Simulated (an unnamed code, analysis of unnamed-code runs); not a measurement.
**The self-interstitial Ga_i (6-fold void) in GaN (P6_3mc) at charge +2**

How does the lattice of GaN (P6_3mc) respond to Ga_i (6-fold void) at charge +2, and which states lie at the filling edge? The model is a cell of 72 host atoms with 1 Ga put in.

Calculated with the unnamed code; plane-wave PAW DFT, PBE; relaxation and single points of a defect supercell at fixed charge in a uniform background.

## (1) Starting point

The cell holds 73 atoms: 37 Ga and 36 N. Its edges and angles: a = 9.656 Å, b = 9.656 Å, c = 10.487 Å, α = 90.0°, β = 90.0°, γ = 120.0°. It derives from GaN (space group P6_3mc). Nearest the centre at fractional (0.721, 0.776, 0.344): Ga73 at 0.00 Å, N67 at 1.89 Å, Ga65 at 1.89 Å, N43 at 1.89 Å, Ga41 at 1.89 Å, Ga66 at 1.89 Å, N68 at 1.89 Å, N35 at 2.94 Å. The cell carries charge +2.

As a file:

```xyz
73
Lattice="9.6559 0.0000 0.0000 -4.8279 8.3622 0.0000 0.0000 0.0000 10.4871" Properties=species:S:1:pos:R:3 pbc="T T T"
Ga    1.6093    0.9291    2.6172
Ga    0.0000    1.8583    5.2390
N     1.6093    0.9291    4.5926
N     0.0000    1.8583    1.9709
Ga    1.6093    0.9291    7.8608
Ga    0.0000    1.8583   10.4825
N     1.6093    0.9291    9.8362
N     0.0000    1.8583    7.2144
Ga    0.0000    3.7165    2.6172
Ga   -1.6093    4.6457    5.2390
N     0.0000    3.7165    4.5926
N    -1.6093    4.6457    1.9709
Ga    0.0000    3.7165    7.8608
Ga   -1.6093    4.6457   10.4825
N     0.0000    3.7165    9.8362
N    -1.6093    4.6457    7.2144
Ga   -1.6093    6.5040    2.6172
Ga   -3.2186    7.4331    5.2390
N    -1.6093    6.5040    4.5926
N    -3.2186    7.4331    1.9709
Ga   -1.6093    6.5040    7.8608
Ga   -3.2186    7.4331   10.4825
N    -1.6093    6.5040    9.8362
N    -3.2186    7.4331    7.2144
Ga    4.8279    0.9291    2.6172
Ga    3.2186    1.8583    5.2390
N     4.8279    0.9291    4.5926
N     3.2186    1.8583    1.9709
Ga    4.8279    0.9291    7.8608
Ga    3.2186    1.8583   10.4825
N     4.8279    0.9291    9.8362
N     3.2186    1.8583    7.2144
Ga    3.2186    3.7165    2.6172
Ga    1.6093    4.6457    5.2390
N     3.2186    3.7165    4.5926
N     1.6093    4.6457    1.9709
Ga    3.2186    3.7165    7.8608
Ga    1.6093    4.6457   10.4825
N     3.2186    3.7165    9.8362
N     1.6093    4.6457    7.2144
Ga    1.6093    6.5040    2.6172
Ga    0.0000    7.4331    5.2390
N     1.6093    6.5040    4.5926
N     0.0000    7.4331    1.9709
Ga    1.6093    6.5040    7.8608
Ga    0.0000    7.4331   10.4825
N     1.6093    6.5040    9.8362
N     0.0000    7.4331    7.2144
Ga    8.0466    0.9291    2.6172
Ga    6.4372    1.8583    5.2390
N     8.0466    0.9291    4.5926
N     6.4372    1.8583    1.9709
Ga    8.0466    0.9291    7.8608
Ga    6.4372    1.8583   10.4825
N     8.0466    0.9291    9.8362
N     6.4372    1.8583    7.2144
Ga    6.4372    3.7165    2.6172
Ga    4.8279    4.6457    5.2390
N     6.4372    3.7165    4.5926
N     4.8279    4.6457    1.9709
Ga    6.4372    3.7165    7.8608
Ga    4.8279    4.6457   10.4825
N     6.4372    3.7165    9.8362
N     4.8279    4.6457    7.2144
Ga    4.8279    6.5040    2.6172
Ga    3.2186    7.4331    5.2390
N     4.8279    6.5040    4.5926
N     3.2186    7.4331    1.9709
Ga    4.8279    6.5040    7.8608
Ga    3.2186    7.4331   10.4825
N     4.8279    6.5040    9.8362
N     3.2186    7.4331    7.2144
Ga    3.2186    6.4850    3.6049
```

The host's dielectric constants go in as inputs: (5.83, 5.83, 6.02) for the electrons alone, (10.10, 10.10, 11.19) with the ions, computed on the host (DFPT, PBEsol, on the r2SCAN cell), and a cell off the functional's own equilibrium shifts the ionic part.

The cell's shortest repeat is 9.7 Å.

Spin is on, and the cell's moment is fixed at 1 μB.

## (2) Relaxing the atoms, PBE

Random displacements of about 0.05 Å break the site symmetry at the start, so that the relaxation can reach a distorted minimum if there is one. Forces are taken at the zone centre alone. The cell holds 2 electrons fewer than the neutral one, with a uniform background that keeps it neutral on the whole. The electron count is odd, so at least one spin is unpaired; this run locks the moment at 1 μB.

qp2_M1.relax_smeared/input.yaml reads:

```yaml
crystal:
  lattice:
    - [9.65586404, 0.0, 0.0]
    - [-4.82793202, 8.36222355, 0.0]
    - [0.0, 0.0, 10.487068]
  atoms:
    - { symbol: Ga, position: [0.22222222, 0.11111111, 0.24956843] }
    - { symbol: Ga, position: [0.11111111, 0.22222222, 0.49956843] }
    - { symbol: "N", position: [0.22222222, 0.11111111, 0.43793157] }
    - { symbol: "N", position: [0.11111111, 0.22222222, 0.18793157] }
    - { symbol: Ga, position: [0.22222222, 0.11111111, 0.74956843] }
    - { symbol: Ga, position: [0.11111111, 0.22222222, 0.99956843] }
    - { symbol: "N", position: [0.22222222, 0.11111111, 0.93793157] }
    - { symbol: "N", position: [0.11111111, 0.22222222, 0.68793157] }
    - { symbol: Ga, position: [0.22222222, 0.44444444, 0.24956843] }
    - { symbol: Ga, position: [0.11111111, 0.55555556, 0.49956843] }
    - { symbol: "N", position: [0.22222222, 0.44444444, 0.43793157] }
    - { symbol: "N", position: [0.11111111, 0.55555556, 0.18793157] }
    - { symbol: Ga, position: [0.22222222, 0.44444444, 0.74956843] }
    - { symbol: Ga, position: [0.11111111, 0.55555556, 0.99956843] }
    - { symbol: "N", position: [0.22222222, 0.44444444, 0.93793157] }
    - { symbol: "N", position: [0.11111111, 0.55555556, 0.68793157] }
    - { symbol: Ga, position: [0.22222222, 0.77777778, 0.24956843] }
    - { symbol: Ga, position: [0.11111111, 0.88888889, 0.49956843] }
    - { symbol: "N", position: [0.22222222, 0.77777778, 0.43793157] }
    - { symbol: "N", position: [0.11111111, 0.88888889, 0.18793157] }
    - { symbol: Ga, position: [0.22222222, 0.77777778, 0.74956843] }
    - { symbol: Ga, position: [0.11111111, 0.88888889, 0.99956843] }
    - { symbol: "N", position: [0.22222222, 0.77777778, 0.93793157] }
    - { symbol: "N", position: [0.11111111, 0.88888889, 0.68793157] }
    - { symbol: Ga, position: [0.55555556, 0.11111111, 0.24956843] }
    - { symbol: Ga, position: [0.44444444, 0.22222222, 0.49956843] }
    - { symbol: "N", position: [0.55555556, 0.11111111, 0.43793157] }
    - { symbol: "N", position: [0.44444444, 0.22222222, 0.18793157] }
    - { symbol: Ga, position: [0.55555556, 0.11111111, 0.74956843] }
    - { symbol: Ga, position: [0.44444444, 0.22222222, 0.99956843] }
    - { symbol: "N", position: [0.55555556, 0.11111111, 0.93793157] }
    - { symbol: "N", position: [0.44444444, 0.22222222, 0.68793157] }
    - { symbol: Ga, position: [0.55555556, 0.44444444, 0.24956843] }
    - { symbol: Ga, position: [0.44444444, 0.55555556, 0.49956843] }
    - { symbol: "N", position: [0.55555556, 0.44444444, 0.43793157] }
    - { symbol: "N", position: [0.44444444, 0.55555556, 0.18793157] }
    - { symbol: Ga, position: [0.55555556, 0.44444444, 0.74956843] }
    - { symbol: Ga, position: [0.44444444, 0.55555556, 0.99956843] }
    - { symbol: "N", position: [0.55555556, 0.44444444, 0.93793157] }
    - { symbol: "N", position: [0.44444444, 0.55555556, 0.68793157] }
    - { symbol: Ga, position: [0.55555556, 0.77777778, 0.24956843] }
    - { symbol: Ga, position: [0.44444444, 0.88888889, 0.49956843] }
    - { symbol: "N", position: [0.55555556, 0.77777778, 0.43793157] }
    - { symbol: "N", position: [0.44444444, 0.88888889, 0.18793157] }
    - { symbol: Ga, position: [0.55555556, 0.77777778, 0.74956843] }
    - { symbol: Ga, position: [0.44444444, 0.88888889, 0.99956843] }
    - { symbol: "N", position: [0.55555556, 0.77777778, 0.93793157] }
    - { symbol: "N", position: [0.44444444, 0.88888889, 0.68793157] }
    - { symbol: Ga, position: [0.88888889, 0.11111111, 0.24956843] }
    - { symbol: Ga, position: [0.77777778, 0.22222222, 0.49956843] }
    - { symbol: "N", position: [0.88888889, 0.11111111, 0.43793157] }
    - { symbol: "N", position: [0.77777778, 0.22222222, 0.18793157] }
    - { symbol: Ga, position: [0.88888889, 0.11111111, 0.74956843] }
    - { symbol: Ga, position: [0.77777778, 0.22222222, 0.99956843] }
    - { symbol: "N", position: [0.88888889, 0.11111111, 0.93793157] }
    - { symbol: "N", position: [0.77777778, 0.22222222, 0.68793157] }
    - { symbol: Ga, position: [0.88888889, 0.44444444, 0.24956843] }
    - { symbol: Ga, position: [0.77777778, 0.55555556, 0.49956843] }
    - { symbol: "N", position: [0.88888889, 0.44444444, 0.43793157] }
    - { symbol: "N", position: [0.77777778, 0.55555556, 0.18793157] }
    - { symbol: Ga, position: [0.88888889, 0.44444444, 0.74956843] }
    - { symbol: Ga, position: [0.77777778, 0.55555556, 0.99956843] }
    - { symbol: "N", position: [0.88888889, 0.44444444, 0.93793157] }
    - { symbol: "N", position: [0.77777778, 0.55555556, 0.68793157] }
    - { symbol: Ga, position: [0.88888889, 0.77777778, 0.24956843] }
    - { symbol: Ga, position: [0.77777778, 0.88888889, 0.49956843] }
    - { symbol: "N", position: [0.88888889, 0.77777778, 0.43793157] }
    - { symbol: "N", position: [0.77777778, 0.88888889, 0.18793157] }
    - { symbol: Ga, position: [0.88888889, 0.77777778, 0.74956843] }
    - { symbol: Ga, position: [0.77777778, 0.88888889, 0.99956843] }
    - { symbol: "N", position: [0.88888889, 0.77777778, 0.93793157] }
    - { symbol: "N", position: [0.77777778, 0.88888889, 0.68793157] }
    - { symbol: Ga, position: [0.72109, 0.775513, 0.34375] }
  host:
    repeats: [3, 3, 2]
    atoms:
      - { symbol: Ga, position: [0.66666667, 0.33333333, 0.49913687] }
      - { symbol: Ga, position: [0.33333333, 0.66666667, 0.99913687] }
      - { symbol: "N", position: [0.66666667, 0.33333333, 0.87586313] }
      - { symbol: "N", position: [0.33333333, 0.66666667, 0.37586313] }
total_charge: 2
basis:
  ecutwfc: 420
  xc_grid: 2
hamiltonian:
  xc: pbe
  pseudopotentials: { kind: paw, paw: { folder: soft_1 } }
kpoints:
  mp_grid: { grid: [1, 1, 1] }
magnetization:
  spin_polarized: true
  initial_magnetization: 1
  spin_locking: { lock_magnetization: hard }
scf:
  occupations: { method: fermi_dirac, width: 0.01 }
  max_iter: 60
output:
  forces: true
  charged_corrections:
    epsilon: [5.83, 5.83, 6.02]
    static_epsilon: [10.1, 10.1, 11.19]
    defect_position: [0.72109, 0.775513, 0.34375]
relax:
  f_tol: 0.01
  max_steps: 80
  random_displacement: { amplitude: 0.05, seed: 1895 }
checkpoint:
  write: "../qp2_M1.relax_smeared.run"
  compress: false
  write_wavefunctions: true
  write_every: 100000
```

The run is started by

```sh
dft run input.yaml --threads 4 --pin off --max-ram 11304MiB --backend cpu --events-out ev --progress --plain --runs-dir out
```

Numbers of over 12 decimals in the logs are rounded to 6 here.

The log of the run:

```text
[... repeated set-up lines and file paths are left out, and long positions are rounded to six places ...]
Engine: dft, aarch64-unknown-linux-gnu
Pseudopotentials: kind: paw
Pseudopotential: Ga, paw, valence charge 13, recommended cutoff 420 eV (normal), soft_1/Ga.paw
Pseudopotential: N, paw, valence charge 5, recommended cutoff 420 eV (normal), soft_1/N.paw
Functional definition: PBE
  parameter kappa = 0.804
  parameter beta = 0.066725
  exchange = pbe_x(kappa = kappa, mu = beta*pi^2/3)
  correlation = pbe_c(beta = beta)
Crystal: 73 atoms, lattice volume = 846.773 Å³
Basis set: ecut = 420 eV, 16529 PW (Γ), exchange–correlation on 144×144×144 points (8 copies of the dense FFT grid, shifted against one another)
Bands: 403, of which v1, the nominal top of the filled ones, is band 330 counted from 1 (329 counted from 0)
Symmetry: 1 space group operations
k-points: 1
Non-local potential: Ga, projectors of the file, l = 0: 2, l = 1: 2, l = 2: 3, l = 3: 1
Non-local potential: N, projectors of the file, l = 0: 2, l = 1: 2, l = 2: 1
PAW form: soft (Blöchl's): semilocal exchange-correlation on the pseudo side does not see the compensation charge
PAW one-centre angular grid: Ga, 590 points (default); XC on 64 Gauss nodes
PAW one-centre angular grid: N, 110 points (default); XC on 64 Gauss nodes
Initial density: superposition of atomic densities (chi_scale 0.1, normalization cell, long waves kept (reshape's long-wave potential 0.23 eV rms))
Starting moments: Σ|m| = 1 μB on 73 of 73 sites
Initial wavefunctions: pseudopotential atomic-orbital guess
Functional: x = pbe(κ = 0.804, μ = 0.219515), c = pbe(β = 0.066725)
SCF iter   1: F=—  HF=-153856.866477 eV  |F-HF|=—  |Δ(HF+E_count)|=         —  Δρ=6.03e-2 (↑5.89e-2 ↓6.03e-2)  dr2=9.89e1  dr2_m=1.09e-1  M=1.000 μB ∫|m|=1.047 μB  β_m=0.30  ethr=3.10e-3  ⟨swp⟩=6.0  Hψ=2974  notcnv=0
preconditioner: auto → Resta (q_TF=auto, 2.617 Å⁻¹)  ε∞=4.8  [insulator: Δε(μ)=0.975 eV  Ē_g=16.899 eV  σ=0.010 eV  W_gap=1.00  n_scr=242 (ndim 8)  ℏωp=32.8 eV  f_vac=0.000  D(μ)=0.00/eV (n_scr^D=0)  ε∞_Penn≈4.8]
spin=Collinear: Resta preconditioning applied to the charge; magnetization (m = ρ↑ − ρ↓) channel mixes plain (no charge-response kernel on spin).
SCF iter   2: F=—  HF=-153836.930742 eV  |F-HF|=—  |Δ(HF+E_count)|=    1.99e1  Δρ=3.66e-2 (↑3.53e-2 ↓3.66e-2)  dr2=3.22e1  dr2_m=5.05e-2  M=1.000 μB ∫|m|=1.055 μB  β_m=0.49  ethr=3.10e-3  ⟨swp⟩=2.0  Hψ=1116  notcnv=0  defer=138
SCF iter   3: F=—  HF=-153828.475734 eV  |F-HF|=—  |Δ(HF+E_count)|=    8.46e0  Δρ=1.14e-2 (↑1.09e-2 ↓1.14e-2)  dr2=2.83e0  dr2_m=3.99e-3  M=1.000 μB ∫|m|=1.098 μB  β_m=0.68  ethr=3.10e-3  ⟨swp⟩=3.0  Hψ=1294  notcnv=0  defer=138
SCF iter   4: F=—  HF=-153827.992463 eV  |F-HF|=—  |Δ(HF+E_count)|=   4.83e-1  Δρ=2.18e-3 (↑2.18e-3 ↓2.18e-3)  dr2=1.47e-1  dr2_m=6.52e-5  M=1.000 μB ∫|m|=1.140 μB  β_m=0.83  ethr=4.30e-4  ⟨swp⟩=3.0  Hψ=1594  notcnv=0  defer=138
SCF iter   5: F=—  HF=-153828.083458 eV  |F-HF|=—  |Δ(HF+E_count)|=   9.10e-2  Δρ=1.56e-3 (↑1.56e-3 ↓1.56e-3)  dr2=5.53e-2  dr2_m=1.67e-5  M=1.000 μB ∫|m|=1.145 μB  β_m=0.80  ethr=2.24e-5  ⟨swp⟩=3.0  Hψ=1340  notcnv=0  defer=138
SCF iter   6: F=—  HF=-153828.086716 eV  |F-HF|=—  |Δ(HF+E_count)|=   3.26e-3  Δρ=2.67e-4 (↑2.65e-4 ↓2.67e-4)  dr2=2.05e-3  dr2_m=9.54e-7  M=1.000 μB ∫|m|=1.148 μB  β_m=0.79  ethr=8.40e-6  ⟨swp⟩=3.0  Hψ=1330  notcnv=0  defer=138
SCF iter   7: F=—  HF=-153828.088531 eV  |F-HF|=—  |Δ(HF+E_count)|=   1.82e-3  Δρ=1.39e-4 (↑1.39e-4 ↓1.35e-4)  dr2=6.05e-4  dr2_m=6.21e-7  M=1.000 μB ∫|m|=1.147 μB  β_m=0.76  ethr=3.11e-7  ⟨swp⟩=2.0  Hψ=1405  notcnv=0  defer=138
SCF iter   8: F=—  HF=-153828.088856 eV  |F-HF|=—  |Δ(HF+E_count)|=   3.25e-4  Δρ=5.70e-5 (↑5.70e-5 ↓5.59e-5)  dr2=9.62e-5  dr2_m=7.89e-8  M=1.000 μB ∫|m|=1.147 μB  β_m=0.88  ethr=9.18e-8  ⟨swp⟩=2.0  Hψ=1327  notcnv=0  defer=138
SCF iter   9: F=—  HF=-153828.089015 eV  |F-HF|=—  |Δ(HF+E_count)|=   1.59e-4  Δρ=1.93e-5 (↑1.93e-5 ↓1.91e-5)  dr2=1.31e-5  dr2_m=1.29e-8  M=1.000 μB ∫|m|=1.147 μB  β_m=0.85  ethr=1.46e-8  ⟨swp⟩=2.0  Hψ=1396  notcnv=0  defer=138
SCF iter  10: F=—  HF=-153828.089026 eV  |F-HF|=—  |Δ(HF+E_count)|=   1.08e-5  Δρ=1.03e-5 (↑1.03e-5 ↓1.02e-5)  dr2=2.97e-6  dr2_m=1.89e-9  M=1.000 μB ∫|m|=1.147 μB  β_m=0.73  ethr=3.79e-10  ⟨swp⟩=5.0  Hψ=2761  notcnv=0
SCF iter  11: F=-153828.089026 eV  HF=-153828.089026 eV  |F-HF|=1.68e-7  |Δ(HF+E_count)|=   1.56e-7  Δρ=2.54e-6 (↑2.54e-6 ↓2.51e-6)  dr2=1.95e-7  dr2_m=3.89e-10  M=1.000 μB ∫|m|=1.147 μB  ethr=3.79e-10  ⟨swp⟩=4.0  Hψ=2188  notcnv=0
SCF 1 converged in 11 iterations: F = -153828.089026 eV  dr2 = 1.95e-7
  greatest PAW one-centre occupation: 0.998 electrons in one spin orbital (limit 2), on the Ga atom at site 72 (counted from 0), in its partial waves of l = 2
relax step   1: F+E_penalty+E_count = -153828.08902578 eV  Δ(F+E_penalty+E_count) = +0.000e0 eV  max|allowed force component| = 1.415e1 eV/Å  Δτ_max = 0.0000 Å  (11 SCF iters, dr2 threshold 2.50e-6 eV, accepted)
[...]
relax step   2: F+E_penalty+E_count = -153835.23418526 eV  Δ(F+E_penalty+E_count) = -7.145e0 eV  max|allowed force component| = 5.528e0 eV/Å  Δτ_max = 0.1949 Å  (7 SCF iters, dr2 threshold 1.00e-4 eV, accepted)
relax step   3: F+E_penalty+E_count = -153838.12470894 eV  Δ(F+E_penalty+E_count) = -2.891e0 eV  max|allowed force component| = 1.702e0 eV/Å  Δτ_max = 0.1950 Å  (7 SCF iters, dr2 threshold 1.00e-4 eV, accepted)
relax step   4: F+E_penalty+E_count = -153838.59456612 eV  Δ(F+E_penalty+E_count) = -4.699e-1 eV  max|allowed force component| = 1.033e0 eV/Å  Δτ_max = 0.2000 Å  (6 SCF iters, dr2 threshold 1.00e-4 eV, accepted)
relax step   5: F+E_penalty+E_count = -153838.83400878 eV  Δ(F+E_penalty+E_count) = -2.394e-1 eV  max|allowed force component| = 6.842e-1 eV/Å  Δτ_max = 0.2000 Å  (7 SCF iters, dr2 threshold 1.00e-4 eV, accepted)
relax step   6: F+E_penalty+E_count = -153838.98541108 eV  Δ(F+E_penalty+E_count) = -1.514e-1 eV  max|allowed force component| = 3.918e-1 eV/Å  Δτ_max = 0.1943 Å  (6 SCF iters, dr2 threshold 1.00e-4 eV, accepted)
relax step   7: F+E_penalty+E_count = -153839.07738358 eV  Δ(F+E_penalty+E_count) = -9.197e-2 eV  max|allowed force component| = 1.260e-1 eV/Å  Δτ_max = 0.1519 Å  (7 SCF iters, dr2 threshold 5.03e-5 eV, accepted)
relax step   8: F+E_penalty+E_count = -153839.08016001 eV  Δ(F+E_penalty+E_count) = -2.776e-3 eV  max|allowed force component| = 1.970e-2 eV/Å  Δτ_max = 0.0156 Å  (6 SCF iters, dr2 threshold 1.64e-6 eV, accepted)
[...]
relax step   9: F+E_penalty+E_count = -153839.08038045 eV  Δ(F+E_penalty+E_count) = -2.204e-4 eV  max|allowed force component| = 2.553e-3 eV/Å  Δτ_max = 0.0024 Å  (6 SCF iters, accepted)
NSCF: frozen V_eff on 1 k-points
the band table was solved once a step of the walk had ended and its energy, with any forces and stress, was formed, with the checks that follow a solve (2822 applications of the Hamiltonian). They found nothing against the state; [...]
SCF converged after 6 iterations
Stability checked in part: among states of this total moment the steps that led to this state did not find it unstable. No probe was made; neither looks for a lower state of another moment (fixed_total_moment; see scf.lower_state_search)
Magnetization: 1.0000 μB (330.0000 up, 329.0000 down)
Absolute magnetization: 1.0901 μB (∫|ρ↑−ρ↓|, with the PAW one-centre terms)
Spin contamination: 0.0007 ħ² per cell (⟨S²⟩ above its minimum at these occupations)
Per-site moments (μB) at R_I (Å): [(0.0010331, 0.804064), (0.00145438, 0.808205), (0.00841292, 0.808206), [... 70 left out ...]
Free energy (F): -153839.080380 eV
Harris-Foulkes:  -153839.080380 eV  (|F-HF|=8.73e-10)
Internal energy: -153839.080380 eV  (E = F + TS)
E sigma→0 (E₀):  -153839.080380 eV
Fermi energy:    10.895582 (↑ 11.412810, ↓ 10.284063) eV
--- Per-component energies (eV) ---
  E_band       = -302.643227
  E_kinetic    = 8752.351987
  E_local      = -52811.617899  (includes V_loc(G=0)·N_el)
  E_nonlocal   = -2059.577538
  E_hartree    = 33338.379549
  E_xc         = -4440.419320
  E_vxc        = -4735.829022  (∫ρ·V_xc dr)
  E_paw        = -78486.280210  (= ΣΔE_a)
  E_vpaw       = -16124.756329  (= ΣTr[D̂ρ^β])
  E_aug_tail   = 0.027287  (compensation charges beyond the density's cutoff)
  E_ewald      = -58131.944237
  E_smearing   = -0.000000  (= −TS)
  E_closure    = -0.000000  (closes the sum)
  E_deformation_potential = 35.706454  (in the stress; not in F)
  Σ components = -153839.080380   (vs F -153839.080380, Δ=0.00e0)
--- Forces (eV/Å), atoms counted from 1 ---
  atom   1  Ga    -0.00009751     0.00016264    -0.00125511
  atom   2  Ga     0.00034200    -0.00003218     0.00080486
  [... 30 atoms left out ...]
  atom  33  Ga     0.00006232     0.00047689    -0.00143392
  [... 1 atom left out ...]
  atom  35  N     -0.00008358    -0.00149374     0.00123897
  [... 5 atoms left out ...]
  atom  41  Ga     0.00063452    -0.00073897    -0.00132492
  [... 1 atom left out ...]
  atom  43  N     -0.00103804     0.00076317     0.00050552
  [... 16 atoms left out ...]
  atom  60  N      0.00048584     0.00023094    -0.00057056
  [... 4 atoms left out ...]
  atom  65  Ga    -0.00084252    -0.00078495    -0.00146799
  atom  66  Ga    -0.00001881     0.00093690     0.00088301
  atom  67  N      0.00096137     0.00096136     0.00066286
  atom  68  N      0.00019290     0.00085498    -0.00048508
  [... 4 atoms left out ...]
  atom  73  Ga     0.00008452     0.00006758    -0.00115841
  max |Σ_I F_I| component: 3.19e-5 eV/Å
--- Charged-cell corrections in eV (Makov–Payne, q = +2.000 e, ε = [10.100, 10.100, 11.190]) ---
  F (periodic)     = -153839.080380  (uncorrected; the corrections below are reported, never added to it)
  E_corr1          = +0.830151  (monopole, q²α_M/2ε̄L, of the cell on which ε is isotropic)
  F Makov-Payne    = -153838.250229  (F + E_corr1; no measured alignment; for a localised charge, not one spread in a band: unchecked)
  no potential alignment in this run, which stands beside a crystal: run the host's input off dft write-host-input, and read the two finished runs by dft place-levels (neither reads a slab, a wire or a sheet, whose cell leaves a vacuum)
--- Band table (eV) ---
  k-point 0 ↑: bands = ["-6.4909", "-6.1955", "-6.1954", "-6.0155", [... 395 left out ...] "18.1823", "18.1824", "18.3391", "18.3391"]
  k-point 0 ↓: bands = ["-6.4513", "-6.1590", "-6.1589", "-5.9887", [... 395 left out ...] "18.2466", "18.2467", "18.3638", "18.3639"]
--- Relaxed structure (9 steps of the walk, 9 accepted, 0 SCFs on fresh bases) ---
  F+E_penalty+E_count = -153839.08038045 eV   max|allowed force component| = 2.553e-3 eV/Å
  atoms:
    - { symbol: Ga, position: [0.222880, 0.113479, 0.249033] }
    - { symbol: Ga, position: [0.112453, 0.223904, 0.500771] }
    [... 30 atoms left out ...]
    - { symbol: Ga, position: [0.549885, 0.431968, 0.229243] }
    [... 1 atom left out ...]
    - { symbol: N, position: [0.560448, 0.453095, 0.438452] }
    [... 5 atoms left out ...]
    - { symbol: Ga, position: [0.549880, 0.786471, 0.229238] }
    [... 1 atom left out ...]
    - { symbol: N, position: [0.560445, 0.775911, 0.438466] }
    [... 16 atoms left out ...]
    - { symbol: N, position: [0.779534, 0.556818, 0.185475] }
    [... 4 atoms left out ...]
    - { symbol: Ga, position: [0.904393, 0.786471, 0.229244] }
    - { symbol: Ga, position: [0.789214, 0.910628, 0.515026] }
    - { symbol: N, position: [0.883264, 0.775907, 0.438461] }
    - { symbol: N, position: [0.779531, 0.891262, 0.185477] }
    [... 4 atoms left out ...]
    - { symbol: Ga, position: [0.668053, 0.668312, 0.367235] }
```

Elapsed: 3 min, on 4 threads of Arm Neoverse V1, shared host; peak memory 2.3 GiB; 12 min of CPU time.

(Continued in part 2 of 2.)

[Logs are printed without paths, hosts, clocks, repeated set-up lines and the standing remarks that a program may print on its own settings, such as how far it seeks lower states.]

[Hosts, paths, dates, database ids (printed as entryN), source tags and the programs' standing remarks are cut or masked in the printed files.]

[A defect's name tells the site on which it was built; relaxed atoms can leave that site.]

[For some hosts the program warned that the k-mesh of the response run may be too coarse for force constants and the static dielectric constant; such warnings are not shown here.]
